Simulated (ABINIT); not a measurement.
RbCl (Pm-3m), treated twice.

It takes space group Pm-3m (No. 221, cubic). The conventional cell has a = 3.936 Å, b = 3.936 Å, c = 3.936 Å, α = 90.00°, β = 90.00°, γ = 90.00°. Nearest to Rb lie 8 Cl at 3.41 Å. Nearest to Cl lie 8 Rb at 3.41 Å. Farther neighbours and most contacts between anions are not listed.

```cif
data_structure
_symmetry_space_group_name_H-M 'P 1'
_symmetry_Int_Tables_number 1
_cell_length_a 3.9360
_cell_length_b 3.9360
_cell_length_c 3.9360
_cell_angle_alpha 90.000
_cell_angle_beta 90.000
_cell_angle_gamma 90.000
_cell_volume 60.98
loop_
_atom_site_label
_atom_site_type_symbol
_atom_site_fract_x
_atom_site_fract_y
_atom_site_fract_z
_atom_site_occupancy
Rb1 Rb 0.00000 0.00000 0.00000 1
Cl2 Cl 0.50000 0.50000 0.50000 1
```

The cell and positions are those that the Materials Project relaxed with its own functionals (PBE, PBE+U or r2SCAN), kept fixed. This is not the form that RbCl usually takes at ambient conditions.

The first (ABINIT, G0W0 on LDA, norm-conserving files, 2×2×2 mesh, 48 bands, screening to 106.1 eV, Godby-Needs plasmon pole) moved the gap on the mesh from 4.52 eV to 7.26 eV.

Question: What gap does the second give (ABINIT, evGW0 on LDA, norm-conserving files, 2×2×2 mesh, 48 bands, screening to 106.1 eV, Godby-Needs plasmon pole, carried to self-consistency)?

7.68 eV, that is +0.43 eV from the first. Updating the levels in G widens the gap a little.

The 2×2×2 mesh is coarse for this cell, which bears on the long-range parts of exchange and screening.

The many-body steps are scalar-relativistic: spin-orbit coupling is not in them.

Wall times in the study that this comes from, which may hold more runs than are used here (ABINIT, LDA, RbCl, 2 atoms, cutoff 24 Ha), all on 4 MPI ranks of Arm Neoverse V1, shared host:

| run | k-mesh | bands | screening cutoff | frequencies | runs | wall time |
| --- | --- | --- | --- | --- | --- | --- |
| SCF | 6×6×6 | – | – | – | 1 | 6.8 s |
| states at fixed density | 2×2×2 | 52 | – | – | 1 | 6.3 s |
| screening | 2×2×2 | 48 | 3.9 Ha | plasmon pole | 1 | 3.4 s |
| G0W0 self-energy | 2×2×2 | 48 | 3.9 Ha | plasmon pole | 1 | 3.5 s |
| evGW0 self-energy, one cycle | 2×2×2 | 48 | 3.9 Ha | plasmon pole | 3 | 7.2 to 7.3 s each |

Each time is that of one step. Some steps read the files of earlier runs, which need not all be listed here.

[Paths, hosts, dates, memory and timing lines, banners, echoed tables and standing remarks are left out of the program output.]

[Logs are printed without paths, hosts, clocks, repeated set-up lines and the standing remarks that a program may print on its own settings, such as how far it seeks lower states.]

[Runs of the session that timed out or met a known fault of the program may be left out.]

[Hosts, paths, dates, database ids (printed as entryN), source tags and the programs' standing remarks are cut or masked in the printed files.]

[G0W0 gaps are taken among the corrected bands and points alone; a level outside them can change the order at an edge.]

[Where the unnamed code stands beside ABINIT at settings called matched, ABINIT's density can come from a denser mesh and the files from another edition; pairs whose starting gaps differed by over 0.03 eV were left out, so agreement reads better than it is.]
